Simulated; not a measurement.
**V_Li (−1) in a 81-atom cell of Li2O (Fm-3m)**

Wanted: the geometry of V_Li at charge −1 in Li2O (Fm-3m), and the states that it brings. We take a cell of 81 host atoms with 1 Li taken out.

Main program and level: unnamed code; plane-wave PAW DFT, PBEsol; relaxation and single points of a defect supercell at fixed charge in a uniform background.

## Step 1: The structure

The cell holds 80 atoms: 53 Li and 27 O. Its edges and angles: a = 9.712 Å, b = 9.712 Å, c = 9.712 Å, α = 60.0°, β = 60.0°, γ = 60.0°. It derives from Li2O (space group Fm-3m). Nearest the centre at fractional (0.250, 0.583, 0.583): O26 at 1.98 Å, O44 at 1.98 Å, O50 at 1.98 Å, O53 at 1.98 Å, Li40 at 2.29 Å, Li16 at 2.29 Å, Li22 at 2.29 Å, Li25 at 2.29 Å. The cell carries charge −1.

Screening for the image-charge correction: ε∞ = 2.94, ε0 = 7.44, from a response run on this crystal (DFPT, PBEsol) at that run's own cell.

The cell's shortest repeat is 9.7 Å.

## Step 2: Relaxation, PBEsol

Each atom starts 0.05 Å or so off its site in a random direction: a symmetric start keeps its symmetry, and would miss off-centre moves and Jahn–Teller distortions. Forces are taken at one point at (¼, ¼, ¼). The cell holds 1 electron more than the neutral one, with a uniform background that keeps it neutral on the whole.

The input, qm1.relax/input.yaml:

```yaml
crystal:
  lattice:
    - [0.0, 6.86718926, 6.86718926]
    - [6.86718926, 0.0, 6.86718926]
    - [6.86718926, 6.86718926, 0.0]
  atoms:
    - { symbol: Li, position: [0.25, 0.25, 0.25] }
    - { symbol: Li, position: [0.08333333, 0.08333333, 0.08333333] }
    - { symbol: O, position: [0.0, 0.0, 0.0] }
    - { symbol: Li, position: [0.25, 0.25, 0.58333333] }
    - { symbol: Li, position: [0.08333333, 0.08333333, 0.41666667] }
    - { symbol: O, position: [0.0, 0.0, 0.33333333] }
    - { symbol: Li, position: [0.25, 0.25, 0.91666667] }
    - { symbol: Li, position: [0.08333333, 0.08333333, 0.75] }
    - { symbol: O, position: [0.0, 0.0, 0.66666667] }
    - { symbol: Li, position: [0.25, 0.58333333, 0.25] }
    - { symbol: Li, position: [0.08333333, 0.41666667, 0.08333333] }
    - { symbol: O, position: [0.0, 0.33333333, 0.0] }
    - { symbol: Li, position: [0.08333333, 0.41666667, 0.41666667] }
    - { symbol: O, position: [0.0, 0.33333333, 0.33333333] }
    - { symbol: Li, position: [0.25, 0.58333333, 0.91666667] }
    - { symbol: Li, position: [0.08333333, 0.41666667, 0.75] }
    - { symbol: O, position: [0.0, 0.33333333, 0.66666667] }
    - { symbol: Li, position: [0.25, 0.91666667, 0.25] }
    - { symbol: Li, position: [0.08333333, 0.75, 0.08333333] }
    - { symbol: O, position: [0.0, 0.66666667, 0.0] }
    - { symbol: Li, position: [0.25, 0.91666667, 0.58333333] }
    - { symbol: Li, position: [0.08333333, 0.75, 0.41666667] }
    - { symbol: O, position: [0.0, 0.66666667, 0.33333333] }
    - { symbol: Li, position: [0.25, 0.91666667, 0.91666667] }
    - { symbol: Li, position: [0.08333333, 0.75, 0.75] }
    - { symbol: O, position: [0.0, 0.66666667, 0.66666667] }
    - { symbol: Li, position: [0.58333333, 0.25, 0.25] }
    - { symbol: Li, position: [0.41666667, 0.08333333, 0.08333333] }
    - { symbol: O, position: [0.33333333, 0.0, 0.0] }
    - { symbol: Li, position: [0.58333333, 0.25, 0.58333333] }
    - { symbol: Li, position: [0.41666667, 0.08333333, 0.41666667] }
    - { symbol: O, position: [0.33333333, 0.0, 0.33333333] }
    - { symbol: Li, position: [0.58333333, 0.25, 0.91666667] }
    - { symbol: Li, position: [0.41666667, 0.08333333, 0.75] }
    - { symbol: O, position: [0.33333333, 0.0, 0.66666667] }
    - { symbol: Li, position: [0.58333333, 0.58333333, 0.25] }
    - { symbol: Li, position: [0.41666667, 0.41666667, 0.08333333] }
    - { symbol: O, position: [0.33333333, 0.33333333, 0.0] }
    - { symbol: Li, position: [0.58333333, 0.58333333, 0.58333333] }
    - { symbol: Li, position: [0.41666667, 0.41666667, 0.41666667] }
    - { symbol: O, position: [0.33333333, 0.33333333, 0.33333333] }
    - { symbol: Li, position: [0.58333333, 0.58333333, 0.91666667] }
    - { symbol: Li, position: [0.41666667, 0.41666667, 0.75] }
    - { symbol: O, position: [0.33333333, 0.33333333, 0.66666667] }
    - { symbol: Li, position: [0.58333333, 0.91666667, 0.25] }
    - { symbol: Li, position: [0.41666667, 0.75, 0.08333333] }
    - { symbol: O, position: [0.33333333, 0.66666667, 0.0] }
    - { symbol: Li, position: [0.58333333, 0.91666667, 0.58333333] }
    - { symbol: Li, position: [0.41666667, 0.75, 0.41666667] }
    - { symbol: O, position: [0.33333333, 0.66666667, 0.33333333] }
    - { symbol: Li, position: [0.58333333, 0.91666667, 0.91666667] }
    - { symbol: Li, position: [0.41666667, 0.75, 0.75] }
    - { symbol: O, position: [0.33333333, 0.66666667, 0.66666667] }
    - { symbol: Li, position: [0.91666667, 0.25, 0.25] }
    - { symbol: Li, position: [0.75, 0.08333333, 0.08333333] }
    - { symbol: O, position: [0.66666667, 0.0, 0.0] }
    - { symbol: Li, position: [0.91666667, 0.25, 0.58333333] }
    - { symbol: Li, position: [0.75, 0.08333333, 0.41666667] }
    - { symbol: O, position: [0.66666667, 0.0, 0.33333333] }
    - { symbol: Li, position: [0.91666667, 0.25, 0.91666667] }
    - { symbol: Li, position: [0.75, 0.08333333, 0.75] }
    - { symbol: O, position: [0.66666667, 0.0, 0.66666667] }
    - { symbol: Li, position: [0.91666667, 0.58333333, 0.25] }
    - { symbol: Li, position: [0.75, 0.41666667, 0.08333333] }
    - { symbol: O, position: [0.66666667, 0.33333333, 0.0] }
    - { symbol: Li, position: [0.91666667, 0.58333333, 0.58333333] }
    - { symbol: Li, position: [0.75, 0.41666667, 0.41666667] }
    - { symbol: O, position: [0.66666667, 0.33333333, 0.33333333] }
    - { symbol: Li, position: [0.91666667, 0.58333333, 0.91666667] }
    - { symbol: Li, position: [0.75, 0.41666667, 0.75] }
    - { symbol: O, position: [0.66666667, 0.33333333, 0.66666667] }
    - { symbol: Li, position: [0.91666667, 0.91666667, 0.25] }
    - { symbol: Li, position: [0.75, 0.75, 0.08333333] }
    - { symbol: O, position: [0.66666667, 0.66666667, 0.0] }
    - { symbol: Li, position: [0.91666667, 0.91666667, 0.58333333] }
    - { symbol: Li, position: [0.75, 0.75, 0.41666667] }
    - { symbol: O, position: [0.66666667, 0.66666667, 0.33333333] }
    - { symbol: Li, position: [0.91666667, 0.91666667, 0.91666667] }
    - { symbol: Li, position: [0.75, 0.75, 0.75] }
    - { symbol: O, position: [0.66666667, 0.66666667, 0.66666667] }
  host:
    repeats: [3, 3, 3]
    atoms:
      - { symbol: Li, position: [0.75, 0.75, 0.75] }
      - { symbol: Li, position: [0.25, 0.25, 0.25] }
      - { symbol: O, position: [0.0, 0.0, 0.0] }
total_charge: -1
basis:
  ecutwfc: 420
  xc_grid: 2
hamiltonian:
  xc: pbesol
  pseudopotentials: { kind: paw, paw: { folder: soft_1 }, xc_functional: pbe }
kpoints:
  mp_grid: { grid: [1, 1, 1], shift: [0.25, 0.25, 0.25] }
scf:
  occupations: { method: fixed }
  max_iter: 100
output:
  forces: true
  charged_corrections:
    epsilon: 2.94
    static_epsilon: 7.44
    defect_position: [0.25, 0.583333, 0.583333]
relax:
  f_tol: 0.02
  max_steps: 80
  random_displacement: { amplitude: 0.05, seed: 1682 }
checkpoint:
  write: "../qm1.relax.run"
  compress: false
  write_wavefunctions: true
  write_every: 100000
```

On the command line:

```bash
dft run input.yaml --threads 4 --pin off --max-ram 7536MiB --backend cpu --events-out ev --progress --plain --runs-dir out
```

Numbers of over 12 decimals in the logs are rounded to 6 here.

Log:

```text
[... repeated set-up lines and file paths are left out, and long positions are rounded to six places ...]
Engine: dft, x86_64-unknown-linux-gnu
Pseudopotentials: kind: paw
Pseudopotential: Li, paw, valence charge 3, recommended cutoff 420 eV (normal), soft_1/Li.paw
Pseudopotential: O, paw, valence charge 6, recommended cutoff 420 eV (normal), soft_1/O.paw
Functional definition: PBEsol
  exchange = pbesol_x
  correlation = pbesol_c
Crystal: 80 atoms, lattice volume = 647.690 Å³
Basis set: ecut = 420 eV, 12627 PW (Γ), exchange–correlation on 144×144×144 points (8 copies of the dense FFT grid, shifted against one another)
Bands: 241, of which v1, the nominal top of the filled ones, is band 161 counted from 1 (160 counted from 0)
Symmetry: 1 space group operations
k-points: 1
Non-local potential: Li, projectors of the file, l = 0: 3, l = 1: 2, l = 2: 1
Non-local potential: O, projectors of the file, l = 0: 2, l = 1: 2, l = 2: 1
PAW form: soft (Blöchl's): semilocal exchange-correlation on the pseudo side does not see the compensation charge
PAW frozen core: O, regenerated for the run's functional, and the local potential with it (the file was generated under x = pbe(κ = 0.804, μ = 0.219515), c = pbe(β = 0.066725))
PAW one-centre angular grid: Li, 110 points (default); XC on 64 Gauss nodes
PAW one-centre angular grid: O, 110 points (default); XC on 64 Gauss nodes
Initial density: superposition of atomic densities (chi_scale 0.1, normalization cell, long waves kept (reshape's long-wave potential 0.21 eV rms))
Initial wavefunctions: pseudopotential atomic-orbital guess
Functional: x = pbesol(κ = 0.804, μ = 0.123457), c = pbesol(β = 0.046)
SCF iter   1: F=—  HF=-25974.126491 eV  |F-HF|=—  |Δ(HF+E_count)|=         —  Δρ=5.02e-2  dr2=1.08e1  ethr=3.10e-3  ⟨swp⟩=4.0  Hψ=736  notcnv=0  defer=76
preconditioner: auto → Resta (q_TF=auto, 2.428 Å⁻¹)  ε∞=2.9  [insulator: Δε(μ)=3.979 eV  Ē_g=15.408 eV  n_scr=168 (ndim 8)  ℏωp=21.4 eV  f_vac=0.000  ε∞_Penn≈2.9]
SCF iter   2: F=—  HF=-25974.294880 eV  |F-HF|=—  |Δ(HF+E_count)|=   1.68e-1  Δρ=2.74e-2  dr2=4.18e0  ethr=3.10e-3  ⟨swp⟩=2.0  Hψ=256  notcnv=0  defer=76
SCF iter   3: F=—  HF=-25975.393845 eV  |F-HF|=—  |Δ(HF+E_count)|=    1.10e0  Δρ=2.03e-2  dr2=1.87e0  ethr=1.30e-3  ⟨swp⟩=2.0  Hψ=271  notcnv=0  defer=76
SCF iter   4: F=—  HF=-25974.990420 eV  |F-HF|=—  |Δ(HF+E_count)|=   4.03e-1  Δρ=2.40e-3  dr2=2.83e-2  ethr=5.80e-4  ⟨swp⟩=2.0  Hψ=337  notcnv=0  defer=77
SCF iter   5: F=—  HF=-25975.024173 eV  |F-HF|=—  |Δ(HF+E_count)|=   3.38e-2  Δρ=2.05e-3  dr2=2.11e-2  ethr=8.79e-6  ⟨swp⟩=2.0  Hψ=275  notcnv=0  defer=78
SCF iter   6: F=—  HF=-25975.021294 eV  |F-HF|=—  |Δ(HF+E_count)|=   2.88e-3  Δρ=2.49e-4  dr2=2.15e-4  ethr=6.55e-6  ⟨swp⟩=2.0  Hψ=268  notcnv=0  defer=78
SCF iter   7: F=—  HF=-25975.022033 eV  |F-HF|=—  |Δ(HF+E_count)|=   7.38e-4  Δρ=8.41e-5  dr2=3.72e-5  ethr=6.66e-8  ⟨swp⟩=2.0  Hψ=259  notcnv=0  defer=76
SCF iter   8: F=—  HF=-25975.022058 eV  |F-HF|=—  |Δ(HF+E_count)|=   2.59e-5  Δρ=6.67e-5  dr2=2.17e-5  ethr=3.11e-9  ⟨swp⟩=4.0  Hψ=542  notcnv=0
SCF iter   9: F=-25975.022056 eV  HF=-25975.022056 eV  |F-HF|=9.93e-8  |Δ(HF+E_count)|=   2.10e-6  Δρ=6.51e-6  dr2=2.43e-7  ethr=3.11e-9  ⟨swp⟩=2.0  Hψ=529  notcnv=0
SCF 1 converged in 9 iterations: F = -25975.022056 eV  dr2 = 2.43e-7
  greatest PAW one-centre occupation: 1.000 electrons in one spin orbital (limit 2), on the Li atom at site 38 (counted from 0), in its partial waves of l = 0
relax step   1: F+E_penalty+E_count = -25975.02205640 eV  Δ(F+E_penalty+E_count) = +0.000e0 eV  max|allowed force component| = 1.451e0 eV/Å  Δτ_max = 0.0000 Å  (9 SCF iters, dr2 threshold 1.00e-5 eV, accepted)
[... the SCF cycles and remarks between the steps are left out from here to the last step ...]
relax step   2: F+E_penalty+E_count = -25976.44748206 eV  Δ(F+E_penalty+E_count) = -1.425e0 eV  max|allowed force component| = 7.936e-1 eV/Å  Δτ_max = 0.1283 Å  (6 SCF iters, dr2 threshold 1.00e-4 eV, accepted)
relax step   3: F+E_penalty+E_count = -25977.13057786 eV  Δ(F+E_penalty+E_count) = -6.831e-1 eV  max|allowed force component| = 3.461e-2 eV/Å  Δτ_max = 0.1788 Å  (6 SCF iters, dr2 threshold 3.94e-5 eV, accepted)
relax step   4: F+E_penalty+E_count = -25977.13057929 eV  Δ(F+E_penalty+E_count) = -1.431e-6 eV  max|allowed force component| = 3.460e-2 eV/Å  Δτ_max = 0.0000 Å  (4 SCF iters, accepted)
relax step   5: F+E_penalty+E_count = -25977.10084276 eV  Δ(F+E_penalty+E_count) = +2.974e-2 eV  max|allowed force component| = 9.989e-2 eV/Å  Δτ_max = 0.0362 Å  (7 SCF iters, rejected (line search))
SCF iter   1: F=—  HF=-25977.130193 eV  |F-HF|=—  |Δ(HF+E_count)|=         —  Δρ=1.90e-3  dr2=1.33e-2  ethr=4.45e-5  ⟨swp⟩=5.0  Hψ=416  notcnv=0  defer=78
SCF iter   2: F=—  HF=-25977.132080 eV  |F-HF|=—  |Δ(HF+E_count)|=   1.89e-3  Δρ=1.01e-3  dr2=4.20e-3  ethr=4.14e-6  ⟨swp⟩=1.0  Hψ=249  notcnv=0  defer=78
SCF iter   3: F=—  HF=-25977.132753 eV  |F-HF|=—  |Δ(HF+E_count)|=   6.73e-4  Δρ=3.33e-4  dr2=5.69e-4  ethr=1.30e-6  ⟨swp⟩=2.0  Hψ=260  notcnv=0  defer=78
SCF iter   4: F=—  HF=-25977.132615 eV  |F-HF|=—  |Δ(HF+E_count)|=   1.39e-4  Δρ=6.64e-5  dr2=1.68e-5  ethr=1.77e-7  ⟨swp⟩=2.0  Hψ=273  notcnv=0  defer=76
SCF iter   5: F=—  HF=-25977.133010 eV  |F-HF|=—  |Δ(HF+E_count)|=   3.95e-4  Δρ=1.32e-5  dr2=5.46e-7  ethr=5.22e-9  ⟨swp⟩=2.0  Hψ=242  notcnv=0  defer=76
SCF iter   6: F=—  HF=-25977.133010 eV  |F-HF|=—  |Δ(HF+E_count)|=   4.74e-7  Δρ=8.05e-6  dr2=3.14e-7  ethr=3.11e-11  ⟨swp⟩=4.0  Hψ=631  notcnv=0
SCF iter   7: F=-25977.133010 eV  HF=-25977.133010 eV  |F-HF|=8.97e-9  |Δ(HF+E_count)|=   6.76e-8  Δρ=1.37e-6  dr2=6.35e-9  ethr=3.11e-11  ⟨swp⟩=1.0  Hψ=518  notcnv=0
SCF 6 converged in 7 iterations: F = -25977.133010 eV  dr2 = 6.35e-9
relax step   6: F+E_penalty+E_count = -25977.13301023 eV  Δ(F+E_penalty+E_count) = -2.431e-3 eV  max|allowed force component| = 9.015e-3 eV/Å  Δτ_max = 0.0181 Å  (7 SCF iters, accepted)
NSCF: frozen V_eff on 1 k-points
the band table was solved once a step of the walk had ended and its energy, with any forces and stress, was formed, with the checks that follow a solve (1179 applications of the Hamiltonian). They found nothing against the state; [...]
SCF converged after 7 iterations
Free energy (F): -25977.133010 eV
Harris-Foulkes:  -25977.133010 eV  (|F-HF|=8.97e-9)
Internal energy: -25977.133010 eV  (E = F + TS)
E sigma→0 (E₀):  -25977.133010 eV
Fermi energy:    2.858843 eV
--- Per-component energies (eV) ---
  E_band       = -4556.037285
  E_kinetic    = 5519.919449
  E_local      = -15534.202775  (includes V_loc(G=0)·N_el)
  E_nonlocal   = 409.492034
  E_hartree    = 5120.647984
  E_xc         = -2440.923069
  E_vxc        = -3142.513754  (∫ρ·V_xc dr)
  E_paw        = -5442.872693  (= ΣΔE_a)
  E_vpaw       = -2050.063956  (= ΣTr[D̂ρ^β])
  E_aug_tail   = 0.036505  (compensation charges beyond the density's cutoff)
  E_ewald      = -13610.183219
  E_core_change = 0.952774  (= ΣΔE_core)
  E_smearing   = -0.000000  (= −TS)
  E_closure    = 0.000000  (closes the sum)
  E_deformation_potential = -17.503003  (in the stress; not in F)
  Σ components = -25977.133010   (vs F -25977.133010, Δ=0.00e0)
--- Forces (eV/Å), atoms counted from 1 ---
  atom   1  Li    -0.00003901     0.00181420     0.00134006
  atom   2  Li    -0.00481551    -0.00019965    -0.00111244
  [... 13 atoms left out ...]
  atom  16  Li     0.00134657    -0.00131160    -0.00604561
  [... 5 atoms left out ...]
  atom  22  Li     0.00092244    -0.00492136    -0.00111842
  [... 2 atoms left out ...]
  atom  25  Li     0.00686488     0.00074991     0.00272255
  atom  26  O      0.00901468    -0.00170141    -0.00575490
  [... 13 atoms left out ...]
  atom  40  Li    -0.00551195     0.00135238     0.00088365
  [... 2 atoms left out ...]
  atom  43  Li    -0.00067050     0.00553504    -0.00045964
  atom  44  O     -0.00795604     0.00348008    -0.00692419
  [... 4 atoms left out ...]
  atom  49  Li     0.00025265     0.00025988     0.00432014
  atom  50  O     -0.00805736    -0.00348597     0.00485754
  [... 2 atoms left out ...]
  atom  53  O      0.00724446     0.00491407     0.00362278
  [... 27 atoms left out ...]
  max |Σ_I F_I| component: 7.22e-6 eV/Å
--- Charged-cell corrections in eV (Makov–Payne, q = -1.000 e, ε = 7.440) ---
  F (periodic)     = -25977.133010  (uncorrected; the corrections below are reported, never added to it)
  E_corr1          = +0.323047  (monopole, q²α_M/2εL)
  F Makov-Payne    = -25976.809963  (F + E_corr1; no measured alignment; for a localised charge, not one spread in a band: unchecked)
  no potential alignment in this run, which stands beside a crystal: run the host's input off dft write-host-input, and read the two finished runs by dft place-levels (neither reads a slab, a wire or a sheet, whose cell leaves a vacuum)
--- Band table (eV) ---
  k-point 0: bands = ["-39.4355", "-39.3949", "-39.3839", "-39.3831", [... 233 left out ...] "16.0578", "16.0581", "16.1020", "16.1909"]
--- Relaxed structure (6 steps of the walk, 5 accepted, 0 SCFs on fresh bases) ---
  F+E_penalty+E_count = -25977.13301023 eV   max|allowed force component| = 9.015e-3 eV/Å
  atoms:
    - { symbol: Li, position: [0.246805, 0.250743, 0.250898] }
    - { symbol: Li, position: [0.082267, 0.084252, 0.084343] }
    [... 13 atoms left out ...]
    - { symbol: Li, position: [0.100547, 0.434177, 0.732837] }
    [... 5 atoms left out ...]
    - { symbol: Li, position: [0.100457, 0.732732, 0.434252] }
    [... 2 atoms left out ...]
    - { symbol: Li, position: [0.099837, 0.733129, 0.733273] }
    - { symbol: O, position: [-0.015507, 0.671696, 0.671804] }
    [... 13 atoms left out ...]
    - { symbol: Li, position: [0.398954, 0.434259, 0.434339] }
    [... 2 atoms left out ...]
    - { symbol: Li, position: [0.399558, 0.433569, 0.733316] }
    - { symbol: O, position: [0.338012, 0.318250, 0.671853] }
    [... 4 atoms left out ...]
    - { symbol: Li, position: [0.399539, 0.733253, 0.433626] }
    - { symbol: O, position: [0.337958, 0.671736, 0.318362] }
    [... 2 atoms left out ...]
    - { symbol: O, position: [0.337957, 0.671701, 0.671791] }
    [... 27 atoms left out ...]
```

It took 32 s on 4 threads of Intel Xeon 6975P-C (Granite Rapids), shared host; peak memory 1.3 GiB; 100 s of CPU time.

The steps of the relaxation:

```csv
step,energy less that of the first step (eV),largest force component (eV/Å)
1,0.0000,1.4508
2,-1.4254,0.7936
3,-2.1085,0.0346
4,-2.1085,0.0346
5,-2.0788,0.0999
6,-2.1110,0.0090
```

Relaxation step 5 was tried and not accepted.

The atoms that moved most (Å, from the sites as typed, ahead of the random displacement, the mean shift of all atoms taken out):

```csv
atom,dx,dy,dz,length
Li16,0.001,0.002,0.241,0.241
Li40,0.241,0.001,0.002,0.241
Li22,0.001,0.240,0.001,0.240
Li25,-0.232,0.000,0.000,0.232
Li43,0.000,-0.231,0.001,0.231
Li49,0.000,0.000,-0.230,0.230
O50,-0.069,-0.070,0.069,0.120
O26,0.068,-0.070,-0.070,0.120
```

The largest force component ends at 0.0090 eV/Å, within the tolerance of 0.02 eV/Å. The energy fell by 2.11 eV, counted from the randomly displaced start.

Neighbours of the ideal centre at the end:

```csv
atom,distance (Å)
Li40,2.047
Li16,2.051
Li22,2.051
Li49,2.056
Li43,2.057
Li25,2.058
O53,2.100
O50,2.101
O44,2.102
O26,2.105
```

[end of part 1 of 2]

[Logs are printed without paths, hosts, clocks, repeated set-up lines and the standing remarks that a program may print on its own settings, such as how far it seeks lower states.]

[Hosts, paths, dates, database ids (printed as entryN), source tags and the programs' standing remarks are cut or masked in the printed files.]

[A defect's name tells the site on which it was built; relaxed atoms can leave that site.]

[For some hosts the program warned that the k-mesh of the response run may be too coarse for force constants and the static dielectric constant; such warnings are not shown here.]
